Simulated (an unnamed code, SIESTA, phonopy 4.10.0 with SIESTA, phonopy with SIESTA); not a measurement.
## ZrO2 (Cubic zirconia): what a setting does to phonons from forces

Wanted: convergence of finite-displacement phonons of ZrO2 (Cubic zirconia).

Main program and level: unnamed code; DFT PBE, scalar-relativistic, plane waves, PAW (first level).

Report form: the programs' logs are mostly left out.

The database entry behind the starting cell differs from later determinations by our own check (about 0.5 % short), so it need not match the best structure at ambient conditions.

### 1. The structure

Symmetry: Fm-3m, No. 225, cubic system. Conventional cell: a = 5.070 Å, b = 5.070 Å, c = 5.070 Å, α = 90.00°, β = 90.00°, γ = 90.00°. Zr has 8 O at 2.20 Å nearest. Nearest to O lie 4 Zr at 2.20 Å. Farther neighbours and most contacts between anions are not listed.

### 2. A probe with smearing

A cheap run with smearing and empty bands tells whether the crystal has a gap, which sets the smearing width and the k meshes later on.

The input, input.yaml:

```yaml
crystal:
  lattice:
    - [-2.535, 0.0, 2.535]
    - [0.0, 2.535, 2.535]
    - [-2.535, 2.535, 0.0]
  atoms:
    - { symbol: Zr, position: [0.0, 0.0, 0.0] }
    - { symbol: O, position: [0.75, 0.75, 0.75] }
    - { symbol: O, position: [0.25, 0.25, 0.25] }
kpoints:
  mp_grid: { grid: [6, 6, 6] }
hamiltonian:
  xc: pbe
scf:
  occupations: { method: gaussian, width: 0.1 }
output:
  forces: true
  stress: true
  eigenvalues: true
```

Run with:

```bash
> dft run input.yaml --threads 2 --pin off --max-ram 5120MiB --backend cpu --events-out ev --progress --plain --runs-dir out
```

Run time: 4.4 s. Hardware: 2 threads of Arm Neoverse N1, shared host; peak memory 0.24 GiB; 1.4 s of CPU time.

Worked out from the results:

* pressure: 6.763 GPa
* gap on the k-mesh: 3.393 eV
* volume per atom: 10.86 Å³

A gap of 3.4 eV opens on this mesh, so the crystal is taken as an insulator; the start stands at 6.8 GPa.

### 3. Relaxation

Harmonic phonons need atoms free of forces, and the cell at zero pressure is wanted, so the reference level first brings cell and atoms to rest.

input.yaml, the sections that differ from step 2:

```yaml
scf:
  occupations: { method: gaussian, width: 0.02 }
output:
  forces: true
  stress: true
  eigenvalues: true
  write_density: true
  write_potential: true
  elf: true
  volumetric_format: npy
relax:
  adjacent_minimum: "off"
  f_tol: 0.005
  max_steps: 80
  cell: { stress_tol: 0.05 }
# crystal, kpoints, hamiltonian: as in step 2
```

The job ended after 13 s (2 threads; peak memory 0.27 GiB; 8.9 s of CPU time).

The steps of the relaxation:

```
step  energy less that of the first step (eV)  largest force component (eV/Å)  pressure (GPa)  volume (Å³)
   1                                   0.0000                          0.0000            6.76        32.58
   2                                  -0.0129                          0.0000           -1.08        33.59
   3                                  -0.0140                          0.0000           -0.04        33.45
  4*                                  -0.0184                          0.0000            0.18        33.45
   5                                  -0.0183                          0.0000            0.00        33.47
  6*                                  -0.0183                          0.0000            0.01        33.47
```

Relaxation steps marked * repeat the geometry before them on a plane-wave basis chosen anew for their cell, so energy and pressure can jump there.

Forces are held to the 48 operations that the run works with; a distortion that breaks them can't arise in this run.

```
conventional cell, symmetrised  before  after  change
                         a (Å)   5.070  5.116  +0.9 %
                         b (Å)   5.070  5.116  +0.9 %
                         c (Å)   5.070  5.116  +0.9 %
              volume (Å³/atom)   10.86  11.16  +2.7 %
```

The relaxed structure:

```xyz
3
Lattice="-2.5579 0.0000 2.5579 0.0000 2.5579 2.5579 -2.5579 2.5579 0.0000" Properties=species:S:1:pos:R:3 pbc="T T T"
Zr    0.0000    0.0000    0.0000
O    -3.8369    3.8369    3.8369
O    -1.2790    1.2790    1.2790
```

Worked out from the results:

* pressure: 0.005624 GPa
* gap on the k-mesh: 3.317 eV
* volume per atom: 11.16 Å³

### 4. Tight relaxation

Linear response wants forces and stress near zero, so the relaxation is tightened. Mesh or smearing change with it, which can move the cell a little.

The input, input.yaml:

```yaml
crystal:
  lattice:
    - [-2.5579041824, 0.0, 2.5579041824]
    - [0.0, 2.5579041824, 2.5579041824]
    - [-2.5579041824, 2.5579041824, 0.0]
  atoms:
    - { symbol: Zr, position: [0.0, 0.0, 0.0] }
    - { symbol: O, position: [0.75, 0.75, 0.75] }
    - { symbol: O, position: [0.25, 0.25, 0.25] }
kpoints:
  mp_grid: { grid: [8, 8, 8] }
hamiltonian:
  xc: pbe
scf:
  occupations: { method: fixed }
output:
  forces: true
  stress: true
  eigenvalues: true
relax:
  adjacent_minimum: "off"
  f_tol: 0.001
  max_steps: 60
  cell: { stress_tol: 0.01 }
```

Wall time 4.8 s (2 threads); peak memory 0.27 GiB.

Little changed from the start: no atom moved by 0.005 Å and no cell edge by 0.1 %.

Worked out from the results:

```yaml
pressure: 0.006340 GPa
```

The pressure is down to 0.006 GPa, small enough for phonons.

### 5. Linear response in the unnamed code

Linear response needs no supercell and no finite shift, so it serves as the reference. The response to a field is asked too, for the Born charges and infrared strengths.

input.yaml, the sections that differ from step 4:

```yaml
output:
  eigenvalues: true
phonons:
  method: dfpt
  dielectric: true
  rigid_motions: translations
# crystal, kpoints, hamiltonian, scf: as in step 4
# relax: removed
```

The job ended after 31 s (2 threads; peak memory 0.48 GiB).

Worked out from the results:

```yaml
sum_rule_residual_before_enforcement: 3.41e-4 eV/Å²
miss_of_the_charge_sum_rule: 1.53e-5 e
highest_optical_zone_centre_mode_no_lo_to_term: 548.7 cm⁻¹
lowest_optical_zone_centre_mode: 219.6 cm⁻¹
mean_high_frequency_dielectric_constant: 5.814
largest_born_charge_in_size_third_of_the_trace: 5.747 e
mean_static_dielectric_constant: 48.32
highest_mode_moved_by_the_lo_to_term: 633.0 cm⁻¹
```

No LO-TO term; unit eigenvectors of the mass-weighted matrix. The modes at Γ (shares of kinetic energy by element, %):

```
mode  frequency (cm⁻¹)  symmetry  Zr %  O %
   1               0.0       T1u    74   26
   2               0.0       T1u    74   26
   3               0.0       T1u    74   26
   4             219.6       T1u    26   74
   5             219.6       T1u    26   74
   6             219.6       T1u    26   74
   7             548.7       T2g     0  100
   8             548.7       T2g     0  100
   9             548.7       T2g     0  100
```

Displacements in mode 6 (219.6 cm⁻¹), the largest set to 1:
```
Zr1  0.00 -0.02 -0.35
O2   0.00  0.05  1.00
O3   0.00  0.05  1.00
```

Displacements in mode 7 (548.7 cm⁻¹), the largest set to 1:
```
Zr1  0.00  0.00  0.00
O2   0.12  1.00  0.06
O3  -0.12 -1.00 -0.06
```

Transverse modes. Infrared lines, with heights relative to the strongest:

```
position (cm⁻¹)  label  IR intensity ((D/Å)²/amu), degenerate modes summed, relative
            220    T1u                                                           100
            549    T2g                                                           0.0
```

The lowest optical mode at Γ lies at 220 cm⁻¹.

### 6. Displaced cells, cutoff 600 Ry

At the zone centre all cells move alike, so single atoms of the unit cell are moved, by 0.02 Å along the few directions that symmetry leaves unlike. Strictly confined atomic orbitals (DZP) keep the basis small; forces then carry an error of the basis and a ripple from the real-space grid.

This step: DFT PBE, numerical atomic orbitals (DZP), PseudoDojo norm-conserving pseudopotentials converted to PSML (SIESTA 5.4.2).

The input, forces.py:

```python
import os
import numpy as np
from ase.io import read, write
from ase.units import Rydberg
from ase.calculators.siesta import Siesta
from ase.calculators.siesta.parameters import Species
from glob import glob

def calculator(label):
    return Siesta(label='siesta', directory=label, command='mpirun -n 2 siesta < PREFIX.fdf > PREFIX.out', xc='PBE', basis_set='DZP',
                  energy_shift=0.005 * Rydberg, mesh_cutoff=600 * Rydberg, spin='non-polarized', pseudo_path=os.path.abspath('pseudo'), symlink_pseudos=True,
                  species=[Species(symbol=e, basis_set='DZP', pseudopotential=e + '.psml') for e in ['Zr', 'O']],
                  fdf_arguments={'kgrid.MonkhorstPack': ['8 0 0 0.0', '0 8 0 0.0', '0 0 8 0.0'], 'SCF.DM.Tolerance': 1e-6, 'MaxSCFIterations': 200, 'SCF.MustConverge': True,
                                 'ElectronicTemperature': '0.01 eV', 'SCF.Mixer.Weight': 0.2, 'SCF.Mixer.History': 8, 'Diag.ParallelOverK': True})

forces = []
for name in sorted(glob('POSCAR-*')):
    atoms = read(name, format='vasp')
    atoms.calc = calculator(name.replace('POSCAR', 'disp'))
    forces.append(atoms.get_forces())
    print(name, 'energy', round(atoms.get_potential_energy(), 6), 'eV  largest force', round(float(abs(forces[-1]).max()), 5), 'eV/A', flush=True)
np.save('forces.npy', np.array(forces))
```

The input, POSCAR:

```
Zr O 
 1.0000000000000000
    -2.5579041824000002    0.0000000000000000    2.5579041824000002
     0.0000000000000000    2.5579041824000002    2.5579041824000002
    -2.5579041824000002    2.5579041824000002    0.0000000000000000
 Zr  O  
   1   2
Direct
 -0.0000000000000000  0.0000000000000000 -0.0000000000000000
  0.7500000000000000  0.7500000000000000  0.7500000000000000
  0.2500000000000000  0.2500000000000000  0.2500000000000000
```

The input, displace.py:

```python
import phonopy
from phonopy.interface.calculator import read_crystal_structure, write_supercells_with_displacements

cell, info = read_crystal_structure('POSCAR', interface_mode='vasp')
ph = phonopy.Phonopy(cell, supercell_matrix=[1, 1, 1], primitive_matrix='P')
ph.generate_displacements(distance=0.02)
write_supercells_with_displacements('vasp', ph.supercell, ph.supercells_with_displacements)
ph.save('phonopy_disp.yaml')
print(len(ph.supercells_with_displacements), 'displaced supercells of', len(ph.supercell), 'atoms')
```

Run with:

```bash
> python displace.py
> python forces.py
```

Worked out from the results:

- net force left over, by displaced cell: 0.00365, 9.00e-4 eV/Å

The largest force components lie between 0.090 and 0.16 eV/Å.

### 7. From forces to phonons, cutoff 600 Ry

Forces over shifts give the constants, symmetry fills in the rest, and the drift of the forces is removed so that the acoustic modes vanish at Γ.

The input, phonons.py:

```python
import numpy as np
import phonopy

ph = phonopy.load('phonopy_disp.yaml', produce_fc=False, is_nac=False)
f = np.load('forces.npy')
ph.forces = f - f.mean(axis=1, keepdims=True)
ph.produce_force_constants()
ph.symmetrize_force_constants()
ph.run_qpoints([[0, 0, 0]])
print('THz', np.round(ph.qpoints.frequencies[0], 3))
ph.set_irreps([0, 0, 0], degeneracy_tolerance=0.05)
ph.show_irreps()
```

Run with:

```bash
> python phonons.py
```

Worked out from the results:

```
highest optical zone-centre mode (no LO-TO term) : 569.6 cm⁻¹
lowest optical zone-centre mode                  : 267.4 cm⁻¹
```

No LO-TO term; unit eigenvectors of the mass-weighted matrix. Modes at Γ, with each element's share of the kinetic energy:

```
mode  frequency (cm⁻¹)  symmetry  Zr %  O %
   1               0.0       T1u    74   26
   2               0.0       T1u    74   26
   3               0.0       T1u    74   26
   4             267.4       T1u    26   74
   5             267.4       T1u    26   74
   6             267.4       T1u    26   74
   7             569.6       T2g     0  100
   8             569.6       T2g     0  100
   9             569.6       T2g     0  100
```

Displacements in mode 6 (267.4 cm⁻¹), the largest set to 1:
```
Zr1  0.00 -0.05 -0.35
O2   0.00  0.15  1.00
O3   0.00  0.15  1.00
```

Displacements in mode 9 (569.6 cm⁻¹), the largest set to 1:
```
Zr1  0.00  0.00  0.00
O2   0.12  0.38  1.00
O3  -0.12 -0.38 -1.00
```

The highest optical mode goes from 549 cm⁻¹ in the first run to 570 cm⁻¹ in the same cell.

### 8. The two compared: unnamed-code PBE and SIESTA PBE DZP, grid 600 Ry

Both runs label their modes, so like is set beside like.

Numbers from this step:

```yaml
root_mean_square_difference: 36.89 cm⁻¹
largest_difference: 47.8 cm⁻¹
```

Optical modes, paired by symmetry label. Frequencies side by side, by row:

```
q (reciprocal lattice)  mode  unnamed PBE (cm⁻¹)  SIESTA PBE DZP, grid 600 Ry (cm⁻¹)
                 0 0 0     4              219.6                               267.4
                 0 0 0     5              219.6                               267.4
                 0 0 0     6              219.6                               267.4
                 0 0 0     7              548.7                               569.6
                 0 0 0     8              548.7                               569.6
                 0 0 0     9              548.7                               569.6
```

The largest difference on the solved modes is 47.8 cm⁻¹, 8.7 % of the first level's highest frequency, on a mode that goes from 220 to 267 cm⁻¹.

### 9. Forces on displaced atoms, cutoff 80 Ry

The cutoff sets the plane-wave basis or, with atomic orbitals, the real-space grid on which the energy ripples as atoms move; second derivatives magnify both errors, so it is scanned.

forces.py: that of step 6 with these lines changed.

```diff
@@ -10,3 +10,3 @@
     return Siesta(label='siesta', directory=label, command='mpirun -n 2 siesta < PREFIX.fdf > PREFIX.out', xc='PBE', basis_set='DZP',
-                  energy_shift=0.005 * Rydberg, mesh_cutoff=600 * Rydberg, spin='non-polarized', pseudo_path=os.path.abspath('pseudo'), symlink_pseudos=True,
+                  energy_shift=0.005 * Rydberg, mesh_cutoff=80 * Rydberg, spin='non-polarized', pseudo_path=os.path.abspath('pseudo'), symlink_pseudos=True,
                   species=[Species(symbol=e, basis_set='DZP', pseudopotential=e + '.psml') for e in ['Zr', 'O']],
```

POSCAR is that of step 6.

displace.py is that of step 6.

Run with:

```bash
> python displace.py
> python forces.py
```

The largest force components lie between 0.085 and 0.98 eV/Å. The forces don't sum to zero: up to 0.82 eV/Å is left over, a ripple of the grid that the frequencies inherit.

### 10. Force constants by phonopy, cutoff 80 Ry

phonons.py is that of step 7.

Run with:

```bash
> python phonons.py
```

The highest optical mode goes from 549 cm⁻¹ in the first run to 1148 cm⁻¹ in the same cell.

### 11. Side by side: unnamed-code PBE and SIESTA PBE DZP, grid 80 Ry

Worked out from the results:

| Property | Result |
| --- | --- |
| root-mean-square difference | 457.9 cm⁻¹ |
| largest difference | 599.7 cm⁻¹ |

Optical modes, paired by symmetry label. Frequencies side by side, by row:

```
q (reciprocal lattice)  mode  unnamed PBE (cm⁻¹)  SIESTA PBE DZP, grid 80 Ry (cm⁻¹)
                 0 0 0     4              219.6                              463.8
                 0 0 0     5              219.6                              463.8
                 0 0 0     6              219.6                              463.8
                 0 0 0     7              548.7                               1148
                 0 0 0     8              548.7                               1148
                 0 0 0     9              548.7                               1148
```

The largest difference on the solved modes is 599.7 cm⁻¹, 109 % of the first level's highest frequency, on a mode that goes from 549 to 1148 cm⁻¹.

### 12. Forces on displaced atoms, cutoff 150 Ry

forces.py: that of step 9 with these lines changed.

```diff
@@ -10,3 +10,3 @@
     return Siesta(label='siesta', directory=label, command='mpirun -n 2 siesta < PREFIX.fdf > PREFIX.out', xc='PBE', basis_set='DZP',
-                  energy_shift=0.005 * Rydberg, mesh_cutoff=80 * Rydberg, spin='non-polarized', pseudo_path=os.path.abspath('pseudo'), symlink_pseudos=True,
+                  energy_shift=0.005 * Rydberg, mesh_cutoff=150 * Rydberg, spin='non-polarized', pseudo_path=os.path.abspath('pseudo'), symlink_pseudos=True,
                   species=[Species(symbol=e, basis_set='DZP', pseudopotential=e + '.psml') for e in ['Zr', 'O']],
```

POSCAR is that of step 9.

displace.py is that of step 9.

Run with:

```bash
> python displace.py
> python forces.py
```

The largest force components lie between 0.089 and 0.12 eV/Å. The forces don't sum to zero: up to 0.033 eV/Å is left over, a ripple of the grid that the frequencies inherit.

### 13. From forces to phonons, cutoff 150 Ry

phonons.py is that of step 10.

Run with:

```bash
> python phonons.py
```

The highest optical mode goes from 549 cm⁻¹ in the first run to 531 cm⁻¹ in the same cell.

### 14. The two compared: unnamed-code PBE and SIESTA PBE DZP, grid 150 Ry

Worked out from the results:

| Property | Result |
| --- | --- |
| root-mean-square difference | 28.37 cm⁻¹ |
| largest difference | 36 cm⁻¹ |

Optical modes, paired by symmetry label. Frequencies side by side, by row:

```
q (reciprocal lattice)  mode  unnamed PBE (cm⁻¹)  SIESTA PBE DZP, grid 150 Ry (cm⁻¹)
                 0 0 0     4              219.6                               255.6
                 0 0 0     5              219.6                               255.6
                 0 0 0     6              219.6                               255.6
                 0 0 0     7              548.7                                 531
                 0 0 0     8              548.7                                 531
                 0 0 0     9              548.7                                 531
```

The largest difference on the solved modes is 36.0 cm⁻¹, 6.6 % of the first level's highest frequency, on a mode that goes from 220 to 256 cm⁻¹.

### 15. Forces on displaced atoms, cutoff 250 Ry

forces.py: that of step 12 with these lines changed.

```diff
@@ -10,3 +10,3 @@
     return Siesta(label='siesta', directory=label, command='mpirun -n 2 siesta < PREFIX.fdf > PREFIX.out', xc='PBE', basis_set='DZP',
-                  energy_shift=0.005 * Rydberg, mesh_cutoff=150 * Rydberg, spin='non-polarized', pseudo_path=os.path.abspath('pseudo'), symlink_pseudos=True,
+                  energy_shift=0.005 * Rydberg, mesh_cutoff=250 * Rydberg, spin='non-polarized', pseudo_path=os.path.abspath('pseudo'), symlink_pseudos=True,
                   species=[Species(symbol=e, basis_set='DZP', pseudopotential=e + '.psml') for e in ['Zr', 'O']],
```

POSCAR is that of step 12.

displace.py is that of step 12.

Run with:

```bash
> python displace.py
> python forces.py
```

The largest force components lie between 0.070 and 0.16 eV/Å. The forces don't sum to zero: up to 0.018 eV/Å is left over, a ripple of the grid that the frequencies inherit.

### 16. Force constants by phonopy, cutoff 250 Ry

phonons.py is that of step 13.

Run with:

```bash
> python phonons.py
```

The highest optical mode goes from 549 cm⁻¹ in the first run to 572 cm⁻¹ in the same cell.

### 17. The two compared: unnamed-code PBE and SIESTA PBE DZP, grid 250 Ry

Numbers from this step:

* root-mean-square difference: 30.41 cm⁻¹
* largest difference: 36.4 cm⁻¹

Optical modes, paired by symmetry label. Frequencies side by side, by row:

```
q (reciprocal lattice)  mode  unnamed PBE (cm⁻¹)  SIESTA PBE DZP, grid 250 Ry (cm⁻¹)
                 0 0 0     4              219.6                                 256
                 0 0 0     5              219.6                                 256
                 0 0 0     6              219.6                                 256
                 0 0 0     7              548.7                               571.6
                 0 0 0     8              548.7                               571.6
                 0 0 0     9              548.7                               571.6
```

The largest difference on the solved modes is 36.4 cm⁻¹, 6.6 % of the first level's highest frequency, on a mode that goes from 220 to 256 cm⁻¹.

[end of part 1 of 2]

[Host names and launcher messages were left out of these logs when they were recorded.]

[Logs are printed without paths, hosts, clocks, repeated set-up lines and the standing remarks that a program may print on its own settings, such as how far it seeks lower states.]

[Hosts, paths, dates, database ids (printed as entryN), source tags and the programs' standing remarks are cut or masked in the printed files.]
